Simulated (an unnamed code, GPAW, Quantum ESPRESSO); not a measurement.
## ZrO2: valence-band photoemission

Wanted: projected DOS of ZrO2, weighted into photoemission and X-ray emission spectra, at several levels of theory.

Method: DFT, LDA, plane-wave PAW, default files, scalar-relativistic, in the first sound run; inputs show where later runs differ, in the unnamed code, Quantum ESPRESSO 7.5 and GPAW 26.7.0.

Most raw output is cut from this account.

The database entry behind the starting cell differs from later determinations by our own check (about 0.5 % short), so it need not match the best structure at ambient conditions.

## 1. Starting point

Symmetry: Fm-3m, No. 225, cubic system. The conventional cell has a = 5.070 Å, b = 5.070 Å, c = 5.070 Å, α = 90.00°, β = 90.00°, γ = 90.00°. Nearest to Zr lie 8 O at 2.20 Å. Nearest to O lie 4 Zr at 2.20 Å. Farther neighbours and most contacts between anions are not listed.

## 2. The base run

First the ground state, then the DOS by atom and shell, which the cross sections turn into spectra. The DOS is taken on a denser mesh than the density.

File input.yaml:

```yaml
crystal:
  lattice:
    - [0.0, 2.535, 2.535]
    - [2.535, 0.0, 2.535]
    - [2.535, 2.535, 0.0]
  atoms:
    - { symbol: Zr, position: [0.0, 0.0, 0.0] }
    - { symbol: O, position: [0.75, 0.75, 0.75] }
    - { symbol: O, position: [0.25, 0.25, 0.25] }
kpoints:
  mp_grid: { grid: [10, 10, 10] }
  band_path:
    path:
      - [[0.0, 0.0, 0.0], [0.5, 0.0, 0.5], [0.625, 0.25, 0.625]]
      - [[0.375, 0.375, 0.75], [0.0, 0.0, 0.0], [0.5, 0.5, 0.5], [0.5, 0.25, 0.75], [0.5, 0.0, 0.5]]
    npoints: 15
scf:
  occupations: { method: fermi_dirac, width: 0.02 }
  n_extra_bands: 10
hamiltonian:
  xc: lda
  pseudopotentials: { kind: paw }
output:
  forces: true
  stress: true
  dos:
    projected: true
    de: 0.05
    e_range: [-30, 12]
    nscf_kmesh: { grid: [16, 16, 16] }
  fatbands: true
  write_density: true
  write_potential: true
  elf: true
  volumetric_format: npy
```

Started as:

```sh
dft run input.yaml --threads 2 --pin off --max-ram 6144MiB --backend cpu --events-out ev --progress --plain --runs-dir out
```

The job ended after 3.8 s (2 threads of Arm Neoverse V1, shared host; peak memory 0.33 GiB; 7.3 s of CPU time).

This step gave:

| Property | Result |
| --- | --- |
| free energy | -5193.5325 eV |
| Fermi energy | 13.62 eV |
| symmetry operations | 48 |
| pressure | -6.688 GPa |
| gap on the k-mesh | 3.279 eV |
| zero of energy | valence-band maximum |
| share of occupied states in no projected shell | 0.0044 of the occupied states in the window |
| gap on the path | 3.279 eV |
| least direct gap on the path | 3.701 eV |
| valence top on path | 0 eV |

The electronic bands at the labelled points (eV, zero at the valence-band maximum; v1 is the highest filled band, c1 the lowest empty one):

```
          point     v4     v3     v2     v1    c1    c2    c3
              Γ  -5.35  -0.55  -0.55  -0.55  3.28  3.28  6.46
0.47 of the way  -3.58  -3.33  -0.55  -0.55  3.85  4.14  8.13
              X  -3.20  -1.54  -1.54   0.00  3.70  4.72  5.97
0.47 of the way  -3.19  -1.71  -1.46  -0.06  3.82  4.72  6.02
              U  -3.13  -2.26  -1.22  -0.34  3.96  4.73  6.28
      jump to K  -3.13  -2.26  -1.22  -0.34  3.96  4.73  6.28
0.47 of the way  -2.91  -2.65  -2.30  -0.49  3.77  4.53  6.84
              Γ  -5.35  -0.55  -0.55  -0.55  3.28  3.28  6.46
0.53 of the way  -3.75  -1.76  -1.40  -1.40  4.04  4.04  6.71
              L  -2.59  -2.52  -1.67  -1.67  3.95  3.95  6.23
0.53 of the way  -3.33  -2.11  -1.21  -1.11  4.09  4.39  6.29
              W  -2.42  -2.42  -1.40  -0.21  4.39  4.55  6.41
0.53 of the way  -3.01  -1.77  -1.48  -0.09  3.96  4.71  6.06
              X  -3.20  -1.54  -1.54   0.00  3.70  4.72  5.97
```

Of the projections kept (Zr s, Zr d, O s, O p, not projected), the largest for each band there; the rest of the weight can lie on other orbitals:

```
point        v4        v3        v2        v1         c1         c2         c3
    Γ  O p 0.64  O p 0.98  O p 0.98  O p 0.98  Zr d 0.99  Zr d 0.99  Zr s 0.57
    X  O p 0.95  O p 0.76  O p 0.76  O p 0.99  Zr d 0.69  Zr d 1.00  Zr d 0.76
    U  O p 0.88  O p 0.73  O p 0.87  O p 0.96  Zr d 0.74  Zr d 0.92  Zr d 0.73
    K  O p 0.88  O p 0.73  O p 0.87  O p 0.96  Zr d 0.74  Zr d 0.92  Zr d 0.73
    Γ  O p 0.64  O p 0.98  O p 0.98  O p 0.98  Zr d 0.99  Zr d 0.99  Zr s 0.57
    L  O p 0.93  O p 0.85  O p 0.96  O p 0.96  Zr d 0.98  Zr d 0.98  Zr d 0.77
```

The DOS has structure finer than the step of the table below, so its rows give means over 2 eV, whole bins alone (the curve runs from -28.0 to 13.6 eV). Peaks (eV: height): total -26.3: 8.32, -25.8: 15.1, -16.0: 5.99, 4.0: 6.23; O 2p -4.8: 3.03, -4.1: 2.66, -3.4: 2.28, -1.2: 4.67; Zr 4d -4.8: 1.24, 4.0: 5.23, 6.3: 2.91, 7.6: 1.87; Zr 5p* -16.4: 0.153, -16.0: 0.341, 6.3: 0.202, 11.1: 0.398; Zr 5s -26.3: 0.104, -16.9: 0.213, 7.1: 0.226, 9.8: 0.240.

* holds the states left over by the projection beside any projected weight of its own. The DOS by E, zero at the valence-band maximum; means over each step; values in states/eV/cell:

```
E (eV)  total     O 2p    Zr 4d   Zr 5p*    Zr 5s     O 2s  Zr 4p
   -26   3.00   0.0659   0.0143        0   0.0146   0.0620   2.84
   -24      0        0        0        0        0        0      0
   -22      0        0        0        0        0        0      0
   -20      0        0        0        0        0        0      0
   -18  0.156   8.1e-4  0.00427  0.00611   0.0429    0.101      0
   -16   1.84  0.00743    0.199   0.0823   0.0678     1.48      0
   -14      0        0        0        0        0        0      0
   -12      0        0        0        0        0        0      0
   -10      0        0        0        0        0        0      0
    -8      0        0        0        0        0        0      0
    -6  0.357    0.236   0.0993  0.00407   0.0156  0.00180      0
    -4   2.51     1.88    0.518   0.0431   0.0531   0.0220      0
    -2   2.27     1.95    0.224   0.0465   0.0256   0.0292      0
     0  0.857    0.798   0.0373   0.0150  0.00193  0.00485      0
     2      0        0        0        0        0        0      0
     4   2.00    0.221     1.74   0.0197   0.0133  0.00788      0
     6   1.05   0.0916    0.710   0.0733   0.0261    0.145      0
     8   1.93    0.480     1.22    0.102   0.0554   0.0677      0
    10  0.724    0.106    0.147    0.273    0.181   0.0166      0
    12  0.300  0.00593  0.00388    0.252   0.0373  0.00105      0
```

Simulated valence spectra by photon energy, shown to 13 eV, since a deeper line would dwarf them at some energies; the 100 % can be that line's tail at the edge; this run's widths, added to any smearing of the DOS itself: Gaussian 0.1 eV, Lorentzian 0.2 eV. Intensity against binding energy, zero at the valence-band maximum; values in % of the maximum within 13 eV:

```
binding energy (eV)  21.2 eV  40.8 eV  100 eV  1486.7 eV  9251.7 eV
                 -1     1.29     1.38    1.39      0.999       1.53
                  0     7.95     9.02    9.20       4.42       4.43
                  1     77.3     83.8    84.4       47.5       47.1
                  2     58.3     60.3    60.2       42.6       49.7
                  3     45.3     45.8    45.7       37.4       59.2
                  4     74.8     67.8    64.5       67.4       87.1
                  5     67.2     53.5    48.1       68.3       74.5
                  6     6.73     5.49    5.01       7.28       12.3
                  7     1.11    0.986   0.944       1.41       2.78
                  8    0.571    0.536   0.532      0.960       2.37
                  9    0.359    0.358   0.374      0.857       2.45
                 10    0.250    0.269   0.303      0.894       2.78
                 11    0.185    0.224   0.282       1.05       3.39
                 12        -    0.209   0.307       1.37       4.45
```

Maxima picked by a test of local sharpness, so broad peaks and shoulders can be missing; peaks within 0.45 eV of a curve's cut are left out. Valence peaks, by row:

```
photon energy (eV)  binding energy (eV)  height (% of the maximum within 13 eV)  main shell  its share (%)
              21.2                4.753                                     100        O 2p           54.9
              21.2                4.103                                   77.96        O 2p          64.32
              21.2                3.403                                   62.14        O 2p          74.13
              21.2                1.203                                   94.53        O 2p          83.06
              40.8                26.25                                   96.43       Zr 4p          94.49
              40.8                25.85                                   172.6       Zr 4p          95.84
              40.8                 16.4                                   23.39        O 2s          71.78
              40.8                   16                                   29.58        O 2s          80.16
              40.8                4.753                                    79.9        O 2p          83.21
              40.8                4.053                                    69.8        O 2p          88.22
              40.8                3.403                                   60.84        O 2p          91.69
              40.8                1.203                                     100        O 2p          95.09
               100                 26.3                                   44.54       Zr 4p           77.6
               100                25.85                                   71.06       Zr 4p          88.48
               100                 16.4                                   65.14        O 2s           97.1
               100                   16                                   91.07        O 2s          98.08
               100                4.753                                   71.95        O 2p          95.51
               100                4.053                                    66.2        O 2p          96.16
               100                3.353                                   59.87        O 2p          96.45
               100                1.203                                     100        O 2p          98.29
              1487                26.25                                    1716       Zr 4p          97.93
              1487                25.85                                    3063       Zr 4p          99.61
              1487                 16.4                                   352.1        O 2s          88.54
              1487                   16                                   475.7        O 2s          92.53
              1487                4.753                                     100       Zr 4d          75.42
              1487                4.103                                   71.66       Zr 4d          64.88
              1487                3.403                                   52.21       Zr 4d          51.36
              1487                1.203                                   61.48        O 2p           48.5
              9252                26.25                                    8933       Zr 4p          98.77
              9252                25.85                                   16048       Zr 4p          99.82
              9252                 16.4                                   949.1        O 2s          90.94
              9252                   16                                    1287        O 2s          94.73
              9252                4.753                                     100       Zr 4d          63.04
              9252                4.053                                   89.81       Zr 4d          42.09
              9252                3.403                                   78.47       Zr 5s          38.72
              9252                2.503                                   52.09        O 2s          28.96
              9252                1.203                                   61.58       Zr 4d          36.22
```

The intensity has structure finer than the step of the table below, so its rows give means over 1 eV, whole bins alone (the curve runs from -28.0 to 1.42 eV). Peaks (eV: height): Zr L-beta2 -16.3: 38.5, -4.6: 99.9; O K -4.8: 69.5, -4.1: 64.2, -1.2: 99.4.

Shapes are the site's partial DOS without matrix elements, which overweights lines from ligand s bands. The intensity by emission energy less the core level's binding energy, zero at the valence-band maximum; means over each step; values in % of the unpolarised maximum:

```
emission energy less the core level's binding energy (eV)  Zr L-beta2     O K
                                                      -27        1.96   0.269
                                                      -26        3.11    3.68
                                                      -25        1.73   0.219
                                                      -24        1.13  0.0474
                                                      -23        1.11  0.0319
                                                      -22        1.29  0.0286
                                                      -21        1.69  0.0287
                                                      -20        2.47  0.0307
                                                      -19        4.25  0.0346
                                                      -18        9.58  0.0503
                                                      -17        26.4   0.256
                                                      -16        33.9   0.321
                                                      -15        14.5  0.0718
                                                      -14        6.12  0.0679
                                                      -13        3.86  0.0803
                                                      -12        3.24  0.0991
                                                      -11        3.30   0.127
                                                      -10        3.90   0.169
                                                       -9        5.24   0.240
                                                       -8        8.12   0.376
                                                       -7        15.4   0.729
                                                       -6        38.4    5.39
                                                       -5        85.6    44.3
                                                       -4        89.2    56.9
                                                       -3        62.6    47.0
                                                       -2        51.7    58.9
                                                       -1        39.8    82.2
                                                        0        18.1    14.6
```

Sums over each group's atoms; left-over states aren't shared out by site. Site centres, by row:

```
group  element  shell  occupied states  centre of occupied part (eV)  centre up to the window's top (eV)
  Zr1       Zr     5s           0.4433                        -11.73                               1.121
  Zr1       Zr     4p            5.686                           -26                                 -26
  Zr1       Zr     4d            2.192                        -6.269                               3.281
   O2        O     2s             3.41                        -16.17                              -13.22
   O2        O     2p            9.866                        -2.983                              -1.403
```

Window up to 13.6 eV. Shell moments, by row:

```
element  shell  occupied states an atom  centre of occupied part (eV)  rms width of occupied part (eV)  centre up to the window's top (eV)  rms width up to the window's top (eV)
     Zr     5s                   0.4433                        -11.73                            7.517                               1.121                                  11.55
     Zr     4p                    5.686                           -26                            0.217                                 -26                                  0.217
     Zr    5p*                   0.3942                        -8.766                            6.846                               6.521                                  8.373
     Zr     4d                    2.192                        -6.269                            5.576                               3.281                                  5.975
      O     2s                    1.705                        -16.17                            3.176                              -13.22                                  8.317
      O     2p                    4.933                        -2.983                            3.119                              -1.403                                  4.727
```

Shapes are the site's partial DOS without matrix elements, which overweights lines from ligand s bands. Emission peaks, by row:

```
      line  energy (eV)  height (%)
Zr L-beta2        -16.3       38.57
Zr L-beta2       -4.553         100
       O K       -25.85       6.603
       O K       -4.753        70.3
       O K       -4.053       64.69
       O K       -3.353       58.75
       O K       -1.203         100
```

ELF in the ac plane of a cell with a along [110], b along [-110] and c along [001] of the cube at fractional y = 0.000, with atoms of Zr and O within 0.2 Å of it. It is the smooth field of the valence electrons, not physical close to the nuclei.

Ten even steps from '0' (0.02) to '9' (0.78), each cell a mean:
```
69624434876962443487
98369984699836998469
42499797234249979723
01697598300169759830
01599997200159999720
00367874100036787410
00012211000001221100
00134432000013443200
00489996200048999620
01699798300169979830
11597598211159759821
75489995367548999536
89547853898954785389
38721214953872121495
```
Columns run along a (7.2 Å), rows up along c (5.1 Å), edges of the conventional cell, whose origin can differ from the input's. Atoms in or near the plane, at fractional coordinates: Zr at (0.00, 0.00), Zr at (0.50, 0.00), O at (0.25, 0.75), O at (0.75, 0.75), O at (0.25, 0.25), O at (0.75, 0.25).

Electrostatic potential energy in the ac plane of a cell with a along [110], b along [-110] and c along [001] of the cube at fractional y = 0.000, with atoms of Zr and O within 0.2 Å of it. With pseudopotentials it is smooth inside the atoms' cores, unlike the true potential.

Values in eV, 8 rows by 16 columns, each cell a mean:
```
-52 -26   4  10   9   8 -13 -47 -52 -26   4  10   9   8 -13 -47
 -2   6   5 -24 -32  -4   9   1  -2   6   5 -24 -32  -4   9   1
 15  15  11 -14 -21   3  16  15  15  15  11 -14 -21   3  16  15
 17  17  16  15  15  16  17  17  17  17  16  15  15  16  17  17
 17  17  16  12  10  15  17  17  17  17  16  12  10  15  17  17
 13  14   8 -24 -32  -3  15  13  13  14   8 -24 -32  -3  15  13
-13   0   6 -15 -21   1   5 -10 -13   0   6 -15 -21   1   5 -10
-60 -34   2  13  14   8 -19 -55 -60 -34   2  13  14   8 -19 -55
```
Columns run along a (7.2 Å; values clipped at the 3rd and 97th percentile), rows up along c (5.1 Å), edges of the conventional cell, whose origin can differ from the input's. Atoms in or near the plane, at fractional coordinates: Zr at (0.00, 0.00), Zr at (0.50, 0.00), O at (0.25, 0.75), O at (0.75, 0.75), O at (0.25, 0.25), O at (0.75, 0.25).

Valence density in the ac plane of a cell with a along [110], b along [-110] and c along [001] of the cube at fractional y = 0.000, with atoms of Zr and O within 0.2 Å of it. It is the smooth field of the valence electrons, not physical close to the nuclei.

Ten even steps from '_' (0.0 e/Å³) to '@' (6.8 e/Å³), each cell a mean:
```
++==..__________--++++==..__________--++
--::....::::..__..----::....::::..__..--
______::**%%==..__________::**%%==..____
______::%%@@++..__________::%%@@++..____
______..==++::____________..==++::______
__________..__________________..________
________________________________________
________________________________________
________::::..______________::::..______
______::**##--____________::**##--______
______::%%@@++..__________::%%@@++..____
....__..==++::____......__..==++::____..
++--..__....____::==++--..__....____::==
==++::________..--++==++::________..--++
```
Columns run along a (7.2 Å), rows up along c (5.1 Å), edges of the conventional cell, whose origin can differ from the input's. Atoms in or near the plane, at fractional coordinates: Zr at (0.00, 0.00), Zr at (0.50, 0.00), O at (0.25, 0.75), O at (0.75, 0.75), O at (0.25, 0.25), O at (0.75, 0.25).

Recipe: projected DOS times atomic cross section and asymmetry factor (unpolarised light, 54.7° from the beam), occupied states only, Fermi edge at 300 K, a Lorentzian width of 0.2 eV growing by 0 eV per eV of binding energy, and a resolution of 0.1 eV. Curves are cut 10 eV under the photon energy, above any shell that the free atom's threshold puts out of reach, or at the lower edge of the window: 11.2 eV at 21.2 eV, 28 eV at 40.8 eV, 28 eV at 100 eV, 28 eV at 1486.7 eV and 28 eV at 9251.7 eV. A star in tables and legends marks shells that hold the states left over by the projection (0.4 % of the filled ones), a stand-in for orbitals that the files don't project on. Matrix elements of the solid and inelastic losses aren't modelled, nor non-dipole terms, which matter above 3 keV.

How the area divides among the shells (%):

```
shell  21.2 eV  40.8 eV  100 eV  1486.7 eV  9251.7 eV
Zr 5s      0.0      0.1     0.2        0.5        1.7
Zr 4p      0.0     23.4     9.1       72.0       85.7
Zr 4d     26.9      7.0     1.5        6.7        1.3
 O 2s      0.0      5.6    21.5       17.3       10.8
 O 2p     73.0     63.9    67.6        3.3        0.4
```

At this lattice the functional leaves a pressure of -6.7 GPa, which narrows the bands against the functional's own equilibrium.

[end of part 1 of 3]

[Logs are printed without paths, hosts, clocks, repeated set-up lines and the standing remarks that a program may print on its own settings, such as how far it seeks lower states.]

[Hosts, paths, dates, database ids (printed as entryN), source tags and the programs' standing remarks are cut or masked in the printed files.]

[Maps of the electrostatic potential energy from the unnamed code leave out the sawtooth potential of an applied field or a dipole correction, so their vacuum need not be flat; work functions include it.]

[Peak lists hold at most the 14 tallest peaks of each spectrum; further lines can be left out.]
